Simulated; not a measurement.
**GaS: optical spectrum from first principles**

What colour and refractive index does GaS have at this level of theory?

Calculated with an electronic-structure code; DFT, PBE, plane-wave PAW, default files, scalar-relativistic, independent-particle optical response without local fields.

This is a report of a sequence of runs, with most program output left out.

## (1) Set-up

Symmetry: R-3m, No. 166, trigonal system. Conventional cell: a = 3.604 Å, b = 3.604 Å, c = 23.968 Å, α = 90.00°, β = 90.00°, γ = 120.00°. Ga has 3 S at 2.34 Å and 1 Ga at 2.44 Å nearest. Nearest to S lie 3 Ga at 2.34 Å. Farther neighbours and most contacts between anions are not listed.

Coordinates:

```cif
data_structure
_symmetry_space_group_name_H-M 'R-3m:H'
_symmetry_Int_Tables_number 166
_cell_length_a 3.6036
_cell_length_b 3.6036
_cell_length_c 23.9679
_cell_angle_alpha 90.000
_cell_angle_beta 90.000
_cell_angle_gamma 120.000
_cell_volume 269.55
loop_
_atom_site_label
_atom_site_type_symbol
_atom_site_symmetry_multiplicity
_atom_site_Wyckoff_symbol
_atom_site_fract_x
_atom_site_fract_y
_atom_site_fract_z
_atom_site_occupancy
Ga1 Ga 6 c 0.00000 0.00000 0.05082 1
S1 S 6 c 0.66667 0.33333 0.09528 1
```

## (2) Ground state and bands

First the ground state: is it a metal or has it a gap?

This step: DFT, PBE, plane-wave PAW, default files, scalar-relativistic, ground state.

input.yaml

```yaml
crystal:
  lattice:
    - [1.8018243468, 1.0402837716, 7.9893054913]
    - [-1.8018243468, 1.0402837716, 7.9893054913]
    - [0.0, -2.0805675433, 7.9893054913]
  atoms:
    - { symbol: Ga, position: [0.05082419, 0.05082419, 0.05082419] }
    - { symbol: Ga, position: [0.94917581, 0.94917581, 0.94917581] }
    - { symbol: S, position: [0.76194813, 0.76194813, 0.76194813] }
    - { symbol: S, position: [0.23805187, 0.23805187, 0.23805187] }
kpoints:
  mp_grid: { grid: [7, 7, 7] }
  band_path:
    path:
      - [[0.0, 0.0, 0.0], [0.5, 0.0, 0.0], [0.5, 0.17796968, -0.17796968]]
      - [[0.82203032, 0.5, 0.17796968], [0.5, 0.5, 0.5], [0.0, 0.0, 0.0], [0.33898484, 0.0, -0.33898484]]
      - [[0.66101516, 0.33898484, 0.0], [0.5, 0.5, 0.0], [0.66101516, 0.66101516, 0.17796968], [0.5, 0.5, 0.5]]
      - [[0.5, 0.0, 0.0], [0.82203032, 0.33898484, 0.33898484]]
    npoints: 7
scf:
  occupations: { method: fermi_dirac, width: 0.05 }
  n_extra_bands: 8
hamiltonian:
  xc: pbe
  pseudopotentials: { kind: paw }
output:
  forces: true
  stress: true
  populations: true
  write_bands: true
  write_density: true
  write_potential: true
  elf: true
  volumetric_format: npy
```

Launch:

```console
> dft run input.yaml --threads 2 --pin off --max-ram 5120MiB --backend cpu --events-out ev --progress --plain --runs-dir out
```

Wall time 13 s (2 threads of Arm Neoverse N1, shared host); peak memory 0.39 GiB; 20 s of CPU time.

Read-outs, printed or worked out from the files:

```
free energy                  : -9372.7454 eV
Fermi energy                 : 6.616 eV
gap by band count            : 1.777 eV
electrons                    : 38
symmetry operations          : 12
pressure                     : 2.282 GPa
volume                       : 89.85 Å³
gap on the path              : 1.675 eV
least direct gap on the path : 1.675 eV
```

There is a gap, 1.68 eV on the path, so no carriers' term is needed. The cell is left with a pressure of 2.3 GPa and forces up to 0.21 eV/Å, as it stands unrelaxed at this level.

The electronic bands at the labelled points (eV, zero at the Fermi level; v1 is the highest filled band, c1 the lowest empty one):

```tsv
point	v4	v3	v2	v1	c1	c2	c3	c4
Γ	-2.33	-2.31	-2.31	-1.98	1.33	2.23	3.82	3.82
0.43 of the way	-3.43	-2.92	-2.83	-1.63	1.91	2.61	3.14	4.45
L	-3.85	-3.63	-3.49	-2.20	1.09	1.73	2.05	4.61
0.43 of the way	-4.60	-3.96	-3.48	-2.24	1.75	2.02	3.06	3.87
B1	-5.40	-3.36	-3.35	-2.80	1.91	2.26	2.64	5.77
jump to B	-5.40	-3.36	-3.35	-2.80	1.91	2.26	2.64	5.77
0.57 of the way	-4.17	-3.28	-3.20	-1.21	2.46	2.65	3.70	4.05
Z	-2.39	-2.26	-2.26	-0.85	0.83	2.11	3.89	3.89
0.57 of the way	-2.36	-2.28	-2.28	-1.54	1.18	2.18	3.85	3.85
Γ	-2.33	-2.31	-2.31	-1.98	1.33	2.23	3.82	3.82
0.43 of the way	-3.39	-3.37	-3.25	-1.61	2.35	2.48	3.75	4.11
X	-5.41	-3.37	-3.36	-2.77	1.98	2.17	2.66	5.80
jump to Q	-5.41	-3.37	-3.36	-2.77	1.98	2.17	2.66	5.80
0.43 of the way	-4.76	-3.63	-3.46	-2.62	1.61	2.55	2.63	4.01
F	-3.91	-3.71	-3.40	-2.48	1.07	1.67	2.01	4.38
0.43 of the way	-3.91	-3.71	-3.40	-2.47	1.09	1.64	2.03	4.39
P1	-3.92	-3.69	-3.41	-2.44	1.19	1.55	2.08	4.43
0.43 of the way	-4.18	-3.23	-2.99	-1.45	1.66	2.26	3.07	4.50
Z	-2.39	-2.26	-2.26	-0.85	0.83	2.11	3.89	3.89
jump to L	-3.85	-3.63	-3.49	-2.20	1.09	1.73	2.05	4.61
0.43 of the way	-3.85	-3.65	-3.46	-2.27	1.17	1.61	2.08	4.56
P	-3.92	-3.69	-3.41	-2.44	1.19	1.55	2.08	4.43
```

Electrostatic potential energy in the ac plane of the conventional cell at fractional y = 0.000, with atoms of Ga and S within 0.2 Å of it. With pseudopotentials it is smooth inside the atoms' cores, unlike the true potential.

Values in eV, 24 rows by 14 columns, each cell a mean:
```
-12 -11  -7  -1   5   7   8   9   8   7   3  -4  -9 -11
-16 -16 -13  -6   2   5   6   6   6   5   0  -9 -15 -16
  5   5   7   7   7   6   5   5   5   7   7   7   6   5
 11  11  11  11  11  10  10  10  10  11  11  11  11  11
  1   3   6   9  10  10  11  11  11  10   9   8   5   2
-22 -23 -21  -7   4   7   8   8   8   6   1 -13 -23 -23
 -8  -7  -2   3   5   4   2   2   3   4   5   2  -4  -8
  9   9   9   8   8   7   6   6   6   7   8   9   9   9
  9   9   8   8   7   6   5   5   5   6   7   8   9   9
  9   9   8   7   6   3   2   1   2   4   6   8   8   9
 10  10  10   9   8   6   5   4   5   7   8   9  10  10
 11  11  11  11  11  10  10  10  10  11  11  11  11  11
 11  11  11  11  10  10  10  10  10  10  10  11  11  11
 10  10   9   8   7   5   4   3   4   6   8   9   9  10
  9   9   8   7   5   3   1   1   2   4   6   7   8   9
  9   9   9   8   7   7   6   6   6   7   8   8   9   9
  9   9   9   8   7   6   5   4   5   6   7   8   9   9
-14 -12  -7   1   4   4   3   2   3   4   4  -2  -9 -13
-21 -22 -18  -5   5   8   9   9   8   7   2 -11 -20 -22
  6   7   9  10  10  11  11  11  11  11  10   9   8   7
 10  10  11  10  10  10  10  10  10  10  10  10  10  10
  1   2   4   6   7   6   4   4   5   6   7   6   3   2
-17 -17 -15  -8   2   6   7   7   6   5  -1 -11 -16 -17
 -9  -7  -4   2   6   8   9   9   8   7   5   0  -6  -8
```

ELF in the ac plane of the conventional cell at fractional y = 0.000, with atoms of Ga and S within 0.2 Å of it. It is the smooth field of the valence electrons, not physical close to the nuclei.

Ten even steps from '_' (0.01) to '@' (0.84), each cell a mean:
```
----====--::......::====----
....::--==********++--::....
....::==**##%%%%%%##++--....
________..::------::..______
@@@@%%**==..______::++##%%@@
==**@@@@%%++::..--**@@@@%%++
####%%##++--::::::==**##%%##
......::::--======--::......
______..::----==----::..____
____..--==++******++==::..__
____..--++%%%%@@%%##++::____
________..::----::::..______
______..::--======--..______
____..--**%%@@@@%%##++::____
____..::==++++++++==--::____
______..::--======--::..____
::::::::::--====----::::::::
**##%%%%**==::::--++##%%%%##
++**@@@@%%==::..::**@@@@%%**
%%%%**++--..______..--++##%%
______..::--==++==--..______
....::==**##%%%%%%##++--::..
......::--++++++++==--::..__
====++++==::..__..--==++++==
```

## (3) Spectrum

With the density converged, the vertical transitions are summed over the zone.

This step: DFT, PBE, plane-wave PAW, default files, scalar-relativistic, independent-particle optical response without local fields.

input.yaml, the sections that differ from step 2:

```yaml
kpoints:
  mp_grid: { grid: [7, 7, 7] }
scf:
  occupations: { method: fixed }
output:
  optics:
    e_range: [0, 30]
    de: 0.05
    sigma: 0.2
    nscf_kmesh: { grid: [10, 10, 10] }
    bands: auto
# crystal, hamiltonian: as in step 2
```

Elapsed: 24 min, on 2 threads; peak memory 2 GiB; 23 min of CPU time.

Numbers from this step:

- electronic dielectric constant ε∞, mean over x, y and z (by symmetry where fewer were run): 7.065
- absorption onset, first axis (α over 10⁴ cm⁻¹, or the direct gap if that lies higher): 2.759 eV
- main peak of Im epsilon, first axis: 5.067 eV
- centre of weight of the strongest loss peak in the window: 16.86 eV
- photocurrent from vertical transitions in a film 500 nm thick on a perfect mirror (two passes), AM1.5G, no front reflection, all carriers collected: 4.871 mA/cm²
- least direct gap on the mesh: 1.675 eV
- bands summed: 90
- spectra valid up to: 42.48 eV
- program's estimate of the k-sum error in Im epsilon: 0.06 %
- electrons in the f-sum: 20.72

The Im ε has structure finer than the step of the table below, so its rows give means over 1 eV, whole bins alone (the curve runs from 0 to 30 eV). Peaks (eV: height): E ∥ x or y 5.0: 16.9; E ∥ z 4.0: 12.0, 5.2: 10.4, 7.3: 10.6.

The Im ε by photon energy; means over each step:

```tsv
photon energy (eV)	E ∥ x or y	E ∥ z
1	0	0.00286
2	0.0126	0.722
3	1.21	3.38
4	4.78	8.63
5	15.7	7.96
6	14.8	5.71
7	6.14	8.00
8	3.65	6.17
9	2.73	2.26
10	2.48	2.67
11	1.58	1.81
12	0.955	1.66
13	0.643	1.38
14	0.420	0.810
15	0.426	0.522
16	0.356	0.454
17	0.300	0.409
18	0.303	0.382
19	0.229	0.345
20	0.223	0.252
21	0.231	0.194
22	0.200	0.161
23	0.109	0.122
24	0.105	0.124
25	0.0950	0.125
26	0.0861	0.0992
27	0.0955	0.0941
28	0.0900	0.0906
29	0.0863	0.0968
```

Re ε against photon energy:

```tsv
photon energy (eV)	E ∥ x or y	E ∥ z
0	7.13	6.94
1	7.36	7.27
2	8.23	8.57
3	11.1	10.9
4	12.2	6.52
5	8.68	6.41
6	-1.38	1.67
7	-3.92	4.75
8	-3.02	-5.60
9	-1.72	-1.10
10	-1.69	-0.718
11	-1.83	-1.04
12	-1.28	-0.743
13	-0.881	-0.848
14	-0.428	-0.647
15	-0.194	-0.363
16	-0.0452	-0.0927
17	0.118	0.0782
18	0.187	0.123
19	0.260	0.244
20	0.345	0.207
21	0.460	0.368
22	0.407	0.404
23	0.473	0.493
24	0.559	0.554
25	0.599	0.574
26	0.655	0.637
27	0.672	0.658
28	0.706	0.705
29	0.727	0.726
30	0.741	0.736
```

Values under 1 per cm are given as 1. The absorption coefficient by photon energy:

```tsv
photon energy (eV)	E ∥ x or y (1/cm)	E ∥ z (1/cm)
0.00	1	1
1.00	1	1
2.00	285	28385
3.00	47267	1.5e5
4.00	2.5e5	7.7e5
5.00	1.1e6	7.8e5
6.00	1.8e6	8.7e5
7.00	1.6e6	1.1e6
8.00	1.6e6	2.1e6
9.00	1.4e6	1.2e6
10.00	1.6e6	1.4e6
11.00	1.6e6	1.3e6
12.00	1.4e6	1.3e6
13.00	1.3e6	1.5e6
14.00	1.0e6	1.3e6
15.00	8.8e5	1.1e6
16.00	7.2e5	8.6e5
17.00	5.4e5	7.0e5
18.00	5.4e5	6.9e5
19.00	3.9e5	5.3e5
20.00	3.7e5	4.5e5
21.00	3.5e5	3.3e5
22.00	3.3e5	2.7e5
23.00	1.7e5	2.0e5
24.00	1.8e5	2.0e5
25.00	1.6e5	2.2e5
26.00	1.3e5	1.6e5
27.00	1.6e5	1.6e5
28.00	1.5e5	1.5e5
29.00	1.5e5	1.7e5
30.00	1.6e5	1.9e5
```

The reflectivity at normal incidence has structure finer than the step of the table below, so its rows give means over 1 eV, whole bins alone (the curve runs from 0 to 30 eV). Peaks (eV: height): E ∥ x or y 6.6: 61.4, 12.0: 54.6; E ∥ z 4.0: 39.6, 5.2: 38.4, 8.2: 63.0, 10.8: 41.7, 13.7: 42.4.

Table of reflectivity at normal incidence by photon energy; means over each step:

```tsv
photon energy (eV)	E ∥ x or y (%)	E ∥ z (%)
1	21.3	21.2
2	23.5	24.3
3	28.7	29.5
4	34.2	34.6
5	45.3	32.8
6	52.9	28.3
7	55.6	32.9
8	51.0	57.1
9	43.3	39.6
10	42.9	31.6
11	50.7	35.3
12	52.6	31.5
13	52.0	35.5
14	46.7	40.8
15	32.6	37.5
16	26.8	26.0
17	18.0	18.1
18	13.1	15.2
19	9.55	10.9
20	6.62	11.7
21	4.59	6.52
22	5.23	5.04
23	3.61	3.23
24	2.24	2.24
25	1.73	1.93
26	1.21	1.39
27	1.03	1.12
28	0.819	0.822
29	0.682	0.692
```

Loss function −Im 1/ε at q → 0 against energy loss; read off at these points:

```tsv
energy loss (eV)	E ∥ x or y	E ∥ z
1.0	0	0
2.0	1.2e-4	0.0111
3.0	0.00836	0.0260
4.0	0.0260	0.0643
5.0	0.0469	0.0736
6.0	0.0604	0.167
7.0	0.121	0.0908
8.0	0.164	0.0893
9.0	0.269	0.360
10.0	0.274	0.342
11.0	0.267	0.451
12.0	0.368	0.525
13.0	0.542	0.517
14.0	1.17	0.753
15.0	1.91	1.30
16.0	2.80	2.09
16.7	3.29	2.47
17.0	2.97	2.40
18.0	2.36	2.34
18.3	2.45	2.52
19.0	1.90	1.99
19.8	1.39	2.57
20.0	1.32	2.41
21.0	0.870	1.13
21.6	1.13	1.01
22.0	0.957	0.845
23.0	0.429	0.469
24.0	0.339	0.384
25.0	0.270	0.383
26.0	0.185	0.235
27.0	0.209	0.211
28.0	0.181	0.176
29.0	0.158	0.180
30.0	0.161	0.191
```

From ε follow the optical constants at some laser and lamp lines:

```tsv
wavelength (nm)	n xy	k xy	R (%) xy	1/α xy	n z	k z	R (%) z	1/α z
1550	2.70	0.000	21.1	over 1 mm	2.67	0.000	20.7	over 1 mm
1064	2.73	0.000	21.5	over 1 mm	2.72	0.000	21.4	over 1 mm
633	2.86	0.001	23.2	44 µm	2.93	0.132	24.2	383 nm
532	2.96	0.005	24.6	9.2 µm	2.99	0.183	25.1	232 nm
450	3.18	0.034	27.2	1.0 µm	3.22	0.283	28.1	127 nm
405	3.36	0.195	29.4	165 nm	3.34	0.557	30.3	58 nm
365	3.43	0.389	30.7	75 nm	3.35	0.836	31.7	35 nm
```

Rows near the edge hang on the gap, which this functional as a rule makes too small, and phonon-assisted absorption is left out.

Through 1 µm of it, D65 light comes out yellow (x = 0.376, y = 0.421; 37 % transmitted). A larger true gap would move the edge to shorter wavelengths and change the colour.

The f-sum over the summed bands holds 20.7 of the cell's 38 electrons outside the frozen cores, 24 of which lie in bands more than 12 eV below the Fermi level, whose transitions come at higher energies. Up to 30 eV the strength has a mean oscillator energy of 6.6 eV, well above the main peak, so higher transitions carry much of it.

## (4) Static response with local fields

A static field by perturbation theory: the induced potential is included, and the Born charges come with it.

This step: DFT, PBE, plane-wave PAW, default files, scalar-relativistic, static field response by perturbation theory with local fields.

input.yaml: that of step 3 with these lines changed.

```diff
@@ -17,8 +17,2 @@
   pseudopotentials: { kind: paw }
-output:
-  optics:
-    e_range: [0, 30]
-    de: 0.05
-    sigma: 0.2
-    nscf_kmesh: { grid: [10, 10, 10] }
-    bands: auto
+dielectric: {}
```

Wall time 5.9 min (2 threads); peak memory 1.3 GiB.

Numbers from this step:

```
electronic dielectric constant ε∞, mean over x, y and z (by symmetry where fewer were run) : 5.983
```

ε∞ with local fields:

```
6.62 0.00 0.00
0.00 6.62 0.00
0.00 0.00 4.71
```

Diagonal elements. Born, by row:

```tsv
atom	Z*xx (e)	Z*yy (e)	Z*zz (e)
Ga1	2.319	2.319	0.856
Ga2	2.319	2.319	0.856
S3	-2.319	-2.319	-0.856
S4	-2.319	-2.319	-0.856
```

The principal values of the ε∞ with local fields are 4.71, 6.62 and 6.62.

## (5) Results

```json
{
 "gap on the path": "1.68 eV",
 "least direct gap on the path": "1.68 eV",
 "electronic dielectric constant ε∞, mean over x, y and z (by symmetry where fewer were run) (independent particles)": "7.06",
 "absorption onset, first axis (α over 10⁴ cm⁻¹, or the direct gap if that lies higher)": "2.76 eV",
 "main peak of Im epsilon, first axis": "5.07 eV",
 "centre of weight of the strongest loss peak in the window, first axis": "16.9 eV",
 "photocurrent from vertical transitions in a film 500 nm thick on a perfect mirror (two passes), AM1.5G, no front reflection, all carriers collected": "4.87 mA/cm²",
 "electronic dielectric constant ε∞, mean over x, y and z (by symmetry where fewer were run) (static response with local fields)": "5.98"
}
```

What this shows: At this level (PBE, independent particles) GaS has a mean ε∞ = 7.06 (5.98 with local fields) and n = 2.70 at 1550 nm (E ∥ x); absorption sets in near 2.8 eV, and Im ε peaks at 5.1 eV (E ∥ x). The gap on the path is direct, 1.68 eV. The absorption coefficient passes 10⁴ cm⁻¹ only at 2.76 eV, 1.08 eV above the least direct gap: the lowest transitions are weak or forbidden for this polarisation, or few states take part. The strongest loss structure up to 30 eV has its centre of weight at 16.9 eV; a free-electron gas of the 20.7 electrons in the f-sum would put its plasmon at 17.8 eV. Distinct maxima of Im ε, read by a parabola through the highest points, lie at 5.07 eV (17) and 5.98 eV (16) for E ∥ x or y. The f-sum over the summed bands holds 20.7 of the cell's 38 electrons outside the frozen cores, 24 of which lie in bands more than 12 eV below the Fermi level, whose transitions come at higher energies. Up to 30 eV the strength has a mean oscillator energy of 6.6 eV, well above the main peak, so higher transitions carry much of it. Through 1 µm of it, D65 light comes out yellow (x = 0.376, y = 0.421; 37 % transmitted). A larger true gap would move the edge to shorter wavelengths and change the colour. With local fields and the functional's kernel the static response is 5.98 against 7.06 for independent particles (-15 %). In the base spectrum excitons and phonon-assisted transitions are missing, and so are local fields; PBE gaps are as a rule too small, which pulls the onset down and ε∞ up. In the base run ε includes the program's bounded estimate of what the bands above those summed add.

[Logs are printed without paths, hosts, clocks, repeated set-up lines and the standing remarks that a program may print on its own settings, such as how far it seeks lower states.]

[Hosts, paths, dates, database ids (printed as entryN), source tags and the programs' standing remarks are cut or masked in the printed files.]
